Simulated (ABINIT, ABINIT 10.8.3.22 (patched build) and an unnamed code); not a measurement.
# Excitons of KMgF3 (Pm-3m): kernels and approximations

Aim: the absorption spectrum of KMgF3 (Pm-3m) with electron-hole interaction, and what each part of the kernel does.

Calculated with ABINIT 10.8.3.22 (patched build) and the unnamed code; PBE and many-body steps on it, plane waves.

Report form: the programs' logs are mostly left out.

**1. The starting structure**

Symmetry: Pm-3m, No. 221, cubic system. The conventional cell has a = 3.986 Å, b = 3.986 Å, c = 3.986 Å, α = 90.00°, β = 90.00°, γ = 90.00°. Nearest to K lie 12 F at 2.82 Å. Nearest to Mg lie 6 F at 1.99 Å. Nearest to F lie 2 Mg at 1.99 Å and 4 K at 2.82 Å. Farther neighbours and most contacts between anions are not listed.

The cell and positions come from the Crystallography Open Database and are kept as given unless a step says otherwise.

**2. Empty states on the mesh, 2×2×2 mesh, 55 bands**

This step: ABINIT 10.8.3.22 (patched build); DFT, PBE, plane waves, norm-conserving pseudopotentials.

The sums over transitions need many empty states on a uniform mesh; this step solves for them.

The input, run.abi:

```
acell 3*1.0 Angstrom
rprim 
  3.985900000000 0.000000000000 0.000000000000
  0.000000000000 3.985900000000 0.000000000000
  0.000000000000 0.000000000000 3.985900000000
ntypat 3
znucl 19 12 9
natom 5
typat 1 2 3 3 3
xred 
  0.500000000000 0.500000000000 0.500000000000
  0.000000000000 0.000000000000 0.000000000000
  0.500000000000 0.000000000000 0.000000000000
  0.000000000000 0.500000000000 0.000000000000
  0.000000000000 0.000000000000 0.500000000000
pp_dirpath "pseudos"
pseudos "K.upf, Mg.upf, F.upf"
ecut 38
ngkpt 2 2 2
nshiftk 1
shiftk 0 0 0
kptopt 1
chksymbreak 0
iscf -2
irdden 1
istwfk *1
nband 55
nbdbuf 4
tolwfr 1e-09
nstep 60
prtvol 0
indata_prefix "in"
outdata_prefix "out"
tmpdata_prefix "tmp"
```

On the command line:

```sh
abinit run.abi > log
```

Numbers from this step:

```
gap                                                           : 7.354 eV
k of the valence top                                          : 0.5, 0.5, 0.5
k of the conduction bottom                                    : 0, 0, 0
least direct gap                                              : 7.679 eV
k points computed                                             : 4
lowest point of the top converged band, above the valence top : 31.70 eV
```

On this mesh the gap is 7.354 eV.

The density comes from a self-consistent run that is not shown.

**3. Screening, 2×2×2 mesh, 51 bands, screening to 98 eV**

The RPA dielectric matrix is built and inverted for each q.

This step: RPA screening on PBE, plane waves, norm-conserving pseudopotentials.

run.abi: that of step 2 with these lines changed.

```diff
@@ -23,10 +23,11 @@
 chksymbreak 0
-iscf -2
-irdden 1
 istwfk *1
-nband 55
-nbdbuf 4
-tolwfr 1e-09
-nstep 60
-prtvol 0
+occopt 1
+irdwfk 1
+optdriver 3
+nband 51
+ecuteps 3.6
+inclvkb 2
+awtr 1
+symchi 1
 indata_prefix "in"
```

On the command line:

```sh
abinit run.abi > log
```

Numbers from this step:

| Item | Value |
| --- | --- |
| ε∞ with local fields, on this mesh, along the program's q direction | 1.997 |
| the same without local fields | 2.116 |
| plasma frequency | 29.51 eV |
| plane waves in the screening matrix | 147 |

Local fields lower ε∞ by 6 %. On a Γ-centred mesh this coarse the value itself is usually too large, while a short band sum pulls it down.

**4. Self-energy, 2×2×2 mesh, 51 bands, screening to 98 eV**

The self-energy is evaluated for the states that the input lists, and the levels follow from it, in one-shot runs by the linearised quasiparticle equation.

This step: G0W0 on PBE, plane waves, norm-conserving pseudopotentials.

run.abi: that of step 3 with these lines changed.

```diff
@@ -26,8 +26,17 @@
 irdwfk 1
-optdriver 3
+optdriver 4
 nband 51
+gwcalctyp 0
+ecutsigx 38
+symsigma 1
+nkptgw 2
+kptgw 
+  0.5000000000 0.5000000000 0.5000000000
+  0.0000000000 0.0000000000 0.0000000000
+bdgw 
+  18 23
+  18 23
 ecuteps 3.6
-inclvkb 2
-awtr 1
-symchi 1
+irdscr 1
+ppmodel 1
 indata_prefix "in"
```

On the command line:

```sh
abinit run.abi > log
```

Numbers from this step:

```yaml
g0w0_gap_on_the_points_computed: 11.31 eV
starting_gap_on_the_mesh: 7.354 eV
k_of_the_valence_top: 0.5, 0.5, 0.5
k_of_the_conduction_bottom: 0, 0, 0
least_direct_g0w0_gap_on_the_computed_points: 11.67 eV
```

The gap on the mesh goes from 7.35 eV to 11.31 eV, a correction of +3.96 eV.

The gap opens by 3.959 eV; the next steps shift the empty bands rigidly by 3.959 eV.

**5. Excitons**

Light makes an electron and a hole together. The Bethe-Salpeter equation adds their screened attraction and their exchange, in a window of bands around the gap.

This step: Bethe-Salpeter equation on PBE with a scissors shift, plane waves, norm-conserving pseudopotentials.

run.abi: that of step 4 with these lines changed.

```diff
@@ -26,17 +26,17 @@
 irdwfk 1
-optdriver 4
-nband 51
-gwcalctyp 0
-ecutsigx 38
-symsigma 1
-nkptgw 2
-kptgw 
-  0.5000000000 0.5000000000 0.5000000000
-  0.0000000000 0.0000000000 0.0000000000
-bdgw 
-  18 23
-  18 23
+optdriver 99
+bs_calctype 1
+mbpt_sciss 3.959 eV
+bs_loband 12
+nband 26
+bs_exchange_term 1
+bs_coulomb_term 11
+bs_coupling 0
+bs_algorithm 1
+bs_freq_mesh 0 18 0.1 eV
+zcut 0.15 eV
 ecuteps 3.6
+ecutwfn 19
+inclvkb 2
 irdscr 1
-ppmodel 1
 indata_prefix "in"
```

On the command line:

```sh
abinit run.abi > log
```

Numbers from this step:

* direct gap of the transition levels: 11.64 eV
* transitions in the window: 432
* first strong exciton (over a fiftieth of the strongest listed): 9.123 eV
* lowest state: 9.123 eV
* binding of the lowest state below the direct gap: 2.515 eV
* Coulomb term of one mesh cell: 2.568 eV

The binding is 0.98 times the screened Coulomb term of one mesh cell (2.57 eV), so it is not shown settled.

The lowest state lies at 9.123 eV, 2.515 eV under the direct gap.

Lines within 3 meV are set at the lowest of them, and the highest group, which the list may cut short, is left out. Exciton lines, with heights relative to the strongest:

```
position (eV)  lines merged  oscillator strength, relative
        9.123             3                             89
        9.414             3                            0.0
       11.126             3                            2.5
       11.637             3                            0.0
       11.679             3                            100
```

The ε₂ has structure finer than the step of the table below, so its rows give means over 0.5 eV, whole bins alone (the curve runs from 0 to 18 eV). Peaks (eV: height): BSE 9.10: 5.62, 11.70: 6.43, 14.40: 1.99, 15.50: 1.31; no electron-hole interaction 11.60: 2.47, 15.00: 3.97, 15.80: 1.67, 16.80: 1.93, 17.70: 2.63; Kohn-Sham, no shift 7.70: 2.58, 11.00: 4.16, 11.80: 1.67, 12.80: 1.95, 13.70: 2.72, 15.70: 1.11.

Mean over the three Cartesian directions of q; broadening 0.15 eV; transition window only. Limits: finite bands, cutoff and mesh; coarse k mesh; exciton not shown settled in the k mesh. ε₂ against photon energy; means over each step:

```
photon energy (eV)      BSE  no electron-hole interaction  Kohn-Sham, no shift
               0.5   6.2e-4                        2.8e-4               7.0e-4
               1.0  0.00127                        5.2e-4              0.00140
               1.5  0.00194                        7.7e-4              0.00218
               2.0  0.00268                       0.00106              0.00302
               2.5  0.00352                       0.00134              0.00400
               3.0  0.00450                       0.00166              0.00513
               3.5  0.00558                       0.00202              0.00652
               4.0  0.00701                       0.00240              0.00833
               4.5  0.00873                       0.00282               0.0108
               5.0   0.0110                       0.00332               0.0143
               5.5   0.0141                       0.00392               0.0200
               6.0   0.0186                       0.00459               0.0306
               6.5   0.0254                       0.00542               0.0555
               7.0   0.0371                       0.00646                0.157
               7.5   0.0604                       0.00780                 1.28
               8.0    0.120                       0.00954                0.746
               8.5    0.396                        0.0120                0.133
               9.0     3.17                        0.0156               0.0962
               9.5     1.21                        0.0215                0.136
              10.0    0.243                        0.0326                0.390
              10.5    0.200                        0.0598                 1.97
              11.0    0.496                         0.179                 2.92
              11.5     3.24                          1.41                 1.31
              12.0     2.05                         0.608                 1.21
              12.5    0.468                         0.125                 1.04
              13.0    0.361                        0.0973                 1.20
              13.5    0.375                         0.144                 1.45
              14.0    0.630                         0.454                 1.16
              14.5     1.25                          2.10                0.666
              15.0    0.406                          2.83                0.487
              15.5    0.935                          1.32                0.611
              16.0    0.569                          1.13                0.350
              16.5    0.349                          1.13               0.0677
              17.0    0.265                          1.09               0.0347
              17.5    0.533                          1.59               0.0229
```

**6. Triplet (no exchange term)**

run.abi: that of step 5 with these lines changed.

```diff
@@ -30,4 +30,4 @@
 bs_loband 12
-nband 26
-bs_exchange_term 1
+nband 23
+bs_exchange_term 0
 bs_coulomb_term 11
@@ -35,3 +35,3 @@
 bs_algorithm 1
-bs_freq_mesh 0 18 0.1 eV
+bs_freq_mesh 0 16 0.1 eV
 zcut 0.15 eV
```

On the command line:

```sh
abinit run.abi > log
```

The lowest triplet lies at 9.100 eV; without spin-orbit coupling triplets are dark, so no spectrum is read.

**7. Beyond Tamm-Dancoff**

run.abi: that of step 6 with these lines changed.

```diff
@@ -31,5 +31,5 @@
 nband 23
-bs_exchange_term 0
+bs_exchange_term 1
 bs_coulomb_term 11
-bs_coupling 0
+bs_coupling 1
 bs_algorithm 1
```

On the command line:

```sh
abinit run.abi > log
```

Numbers from this step:

```
direct gap of the transition levels              : 11.64 eV
transitions in the window                        : 216
lowest state                                     : 9.15 eV
binding of the lowest state below the direct gap : 2.489 eV
Coulomb term of one mesh cell                    : 2.568 eV
```

The binding is 0.97 times the screened Coulomb term of one mesh cell (2.57 eV), so it is not shown settled.

The lowest state lies at 9.150 eV, 2.489 eV under the direct gap.

**8. RPA with local fields (no direct term)**

run.abi: that of step 7 with these lines changed.

```diff
@@ -30,8 +30,8 @@
 bs_loband 12
-nband 23
+nband 26
 bs_exchange_term 1
-bs_coulomb_term 11
-bs_coupling 1
-bs_algorithm 1
-bs_freq_mesh 0 16 0.1 eV
+bs_coulomb_term 0
+bs_coupling 0
+bs_algorithm 2
+bs_freq_mesh 0 18 0.1 eV
 zcut 0.15 eV
@@ -41,2 +41,4 @@
 irdscr 1
+bs_haydock_niter 300
+bs_haydock_tol -0.02 0
 indata_prefix "in"
```

On the command line:

```sh
abinit run.abi > log
```

This step gave:

- direct gap of the transition levels: 11.64 eV
- transitions in the window: 432

The ε₂ has structure finer than the step of the table below, so its rows give means over 0.5 eV, whole bins alone (the curve runs from 0 to 18 eV). Peaks (eV: height): BSE 11.70: 2.30, 15.00: 4.02, 15.80: 1.61, 16.80: 1.88, 17.70: 2.71; no electron-hole interaction 11.60: 2.47, 15.00: 3.97, 15.80: 1.67, 16.80: 1.93, 17.70: 2.63; Kohn-Sham, no shift 7.70: 2.58, 11.00: 4.16, 11.80: 1.67, 12.80: 1.95, 13.70: 2.72, 15.70: 1.11.

Mean over the three Cartesian directions of q; broadening 0.15 eV; transition window only. Limits: finite bands, cutoff and mesh; coarse k mesh. Table of ε₂ by photon energy; means over each step:

```
photon energy (eV)      BSE  no electron-hole interaction  Kohn-Sham, no shift
               0.5   2.2e-4                        2.8e-4               7.0e-4
               1.0   4.7e-4                        5.2e-4              0.00140
               1.5   7.6e-4                        7.7e-4              0.00218
               2.0  0.00102                       0.00106              0.00302
               2.5  0.00130                       0.00134              0.00400
               3.0  0.00160                       0.00166              0.00513
               3.5  0.00194                       0.00202              0.00652
               4.0  0.00232                       0.00240              0.00833
               4.5  0.00272                       0.00282               0.0108
               5.0  0.00320                       0.00332               0.0143
               5.5  0.00378                       0.00392               0.0200
               6.0  0.00442                       0.00459               0.0306
               6.5  0.00522                       0.00542               0.0555
               7.0  0.00622                       0.00646                0.157
               7.5  0.00748                       0.00780                 1.28
               8.0  0.00913                       0.00954                0.746
               8.5   0.0114                        0.0120                0.133
               9.0   0.0148                        0.0156               0.0962
               9.5   0.0203                        0.0215                0.136
              10.0   0.0307                        0.0326                0.390
              10.5   0.0557                        0.0598                 1.97
              11.0    0.162                         0.179                 2.92
              11.5     1.30                          1.41                 1.31
              12.0    0.631                         0.608                 1.21
              12.5    0.122                         0.125                 1.04
              13.0   0.0908                        0.0973                 1.20
              13.5    0.132                         0.144                 1.45
              14.0    0.379                         0.454                 1.16
              14.5     1.69                          2.10                0.666
              15.0     2.75                          2.83                0.487
              15.5     1.32                          1.32                0.611
              16.0     1.32                          1.13                0.350
              16.5     1.11                          1.13               0.0677
              17.0     1.18                          1.09               0.0347
              17.5     1.42                          1.59               0.0229
```

**9. Dielectric constant by perturbation theory**

This step: unnamed code; DFT, PBE, linear response to an electric field, plane waves, PAW.

The response to a uniform field gives ε∞, a yardstick for the screening that GW builds on its mesh.

The input, input.yaml:

```yaml
crystal:
  lattice:
    - [3.9859, 0.0, 0.0]
    - [0.0, 3.9859, 0.0]
    - [0.0, 0.0, 3.9859]
  atoms:
    - { symbol: K, position: [0.5, 0.5, 0.5] }
    - { symbol: Mg, position: [0.0, 0.0, 0.0] }
    - { symbol: F, position: [0.5, 0.0, 0.0] }
    - { symbol: F, position: [0.0, 0.5, 0.0] }
    - { symbol: F, position: [0.0, 0.0, 0.5] }
kpoints:
  mp_grid: { grid: [6, 6, 6] }
hamiltonian:
  xc: pbe
scf:
  occupations: { method: fixed }
dielectric: {}
```

On the command line:

```sh
dft run input.yaml --threads 1 --pin off --max-ram 1382MiB --backend cpu --events-out ev --progress --plain --runs-dir out
```

Elapsed: 18 s, on 1 thread; peak memory 0.45 GiB.

The field response gives a mean ε∞ of 2.09, which the model screening below takes as its input.

**10. Model screening**

This step: ABINIT 10.8.3.22 (patched build); Bethe-Salpeter equation on PBE with a scissors shift, plane waves, norm-conserving pseudopotentials.

run.abi: that of step 8 with these lines changed.

```diff
@@ -32,3 +32,3 @@
 bs_exchange_term 1
-bs_coulomb_term 0
+bs_coulomb_term 21
 bs_coupling 0
@@ -40,3 +40,4 @@
 inclvkb 2
-irdscr 1
+mdf_epsinf 2.09
+irdden 1
 bs_haydock_niter 300
```

On the command line:

```sh
abinit run.abi > log
```

Numbers from this step:

| Quantity | Value |
| --- | --- |
| direct gap of the transition levels | 11.64 eV |
| transitions in the window | 432 |
| Coulomb term of one mesh cell | 2.449 eV |

The ε₂ has structure finer than the step of the table below, so its rows give means over 0.5 eV, whole bins alone (the curve runs from 0 to 18 eV). Peaks (eV: height): BSE 9.20: 4.94, 11.80: 6.29, 14.50: 1.94, 15.60: 1.33; no electron-hole interaction 11.60: 2.47, 15.00: 3.97, 15.80: 1.67, 16.80: 1.93, 17.70: 2.63; Kohn-Sham, no shift 7.70: 2.58, 11.00: 4.16, 11.80: 1.67, 12.80: 1.95, 13.70: 2.72, 15.70: 1.11.

Mean over the three Cartesian directions of q; broadening 0.15 eV; transition window only. Limits: finite bands, cutoff and mesh; coarse k mesh; exciton not shown settled in the k mesh. Table of ε₂ by photon energy; means over each step:

```
photon energy (eV)      BSE  no electron-hole interaction  Kohn-Sham, no shift
               0.5   6.0e-4                        2.8e-4               7.0e-4
               1.0  0.00119                        5.2e-4              0.00140
               1.5  0.00183                        7.7e-4              0.00218
               2.0  0.00253                       0.00106              0.00302
               2.5  0.00330                       0.00134              0.00400
               3.0  0.00420                       0.00166              0.00513
               3.5  0.00522                       0.00202              0.00652
               4.0  0.00650                       0.00240              0.00833
               4.5  0.00807                       0.00282               0.0108
               5.0   0.0101                       0.00332               0.0143
               5.5   0.0129                       0.00392               0.0200
               6.0   0.0167                       0.00459               0.0306
               6.5   0.0226                       0.00542               0.0555
               7.0   0.0323                       0.00646                0.157
               7.5   0.0505                       0.00780                 1.28
               8.0   0.0937                       0.00954                0.746
               8.5    0.256                        0.0120                0.133
               9.0     2.11                        0.0156               0.0962
               9.5     2.09                        0.0215                0.136
              10.0    0.290                        0.0326                0.390
              10.5    0.181                        0.0598                 1.97
              11.0    0.327                         0.179                 2.92
              11.5     1.80                          1.41                 1.31
              12.0     3.50                         0.608                 1.21
              12.5    0.715                         0.125                 1.04
              13.0    0.392                        0.0973                 1.20
              13.5    0.360                         0.144                 1.45
              14.0    0.479                         0.454                 1.16
              14.5     1.33                          2.10                0.666
              15.0    0.456                          2.83                0.487
              15.5    0.909                          1.32                0.611
              16.0    0.627                          1.13                0.350
              16.5    0.461                          1.13               0.0677
              17.0    0.220                          1.09               0.0347
              17.5    0.624                          1.59               0.0229
```

**11. Empty states on the mesh, 4×4×4 mesh, 37 bands**

This step: DFT, PBE, plane waves, norm-conserving pseudopotentials.

run.abi: that of step 10 with these lines changed.

```diff
@@ -18,28 +18,15 @@
 ecut 38
-ngkpt 2 2 2
+ngkpt 4 4 4
 nshiftk 1
-shiftk 0 0 0
-kptopt 1
+shiftk 0.11 0.21 0.31
+kptopt 3
 chksymbreak 0
+iscf -2
+irdden 1
 istwfk *1
-occopt 1
-irdwfk 1
-optdriver 99
-bs_calctype 1
-mbpt_sciss 3.959 eV
-bs_loband 12
-nband 26
-bs_exchange_term 1
-bs_coulomb_term 21
-bs_coupling 0
-bs_algorithm 2
-bs_freq_mesh 0 18 0.1 eV
-zcut 0.15 eV
-ecuteps 3.6
-ecutwfn 19
-inclvkb 2
-mdf_epsinf 2.09
-irdden 1
-bs_haydock_niter 300
-bs_haydock_tol -0.02 0
+nband 37
+nbdbuf 4
+tolwfr 1e-09
+nstep 60
+prtvol 0
 indata_prefix "in"
```

On the command line:

```sh
abinit run.abi > log
```

Numbers from this step:

* gap: 7.538 eV
* k of the valence top: -0.4725, -0.4475, -0.4225
* k of the conduction bottom: 0.0275, 0.0525, 0.0775
* least direct gap: 7.858 eV
* k points computed: 64
* lowest point of the top converged band, above the valence top: 17.45 eV

On this mesh the gap is 7.538 eV.

[end of part 1 of 2]

[Paths, hosts, dates, memory and timing lines, banners, echoed tables and standing remarks are left out of the program output.]

[Logs are printed without paths, hosts, clocks, repeated set-up lines and the standing remarks that a program may print on its own settings, such as how far it seeks lower states.]

[Runs of the session that timed out or met a known fault of the program may be left out.]

[Hosts, paths, dates, database ids (printed as entryN), source tags and the programs' standing remarks are cut or masked in the printed files.]

[G0W0 gaps are taken among the corrected bands and points alone; a level outside them can change the order at an edge.]

[Where the unnamed code stands beside ABINIT at settings called matched, ABINIT's density can come from a denser mesh and the files from another edition; pairs whose starting gaps differed by over 0.03 eV were left out, so agreement reads better than it is.]
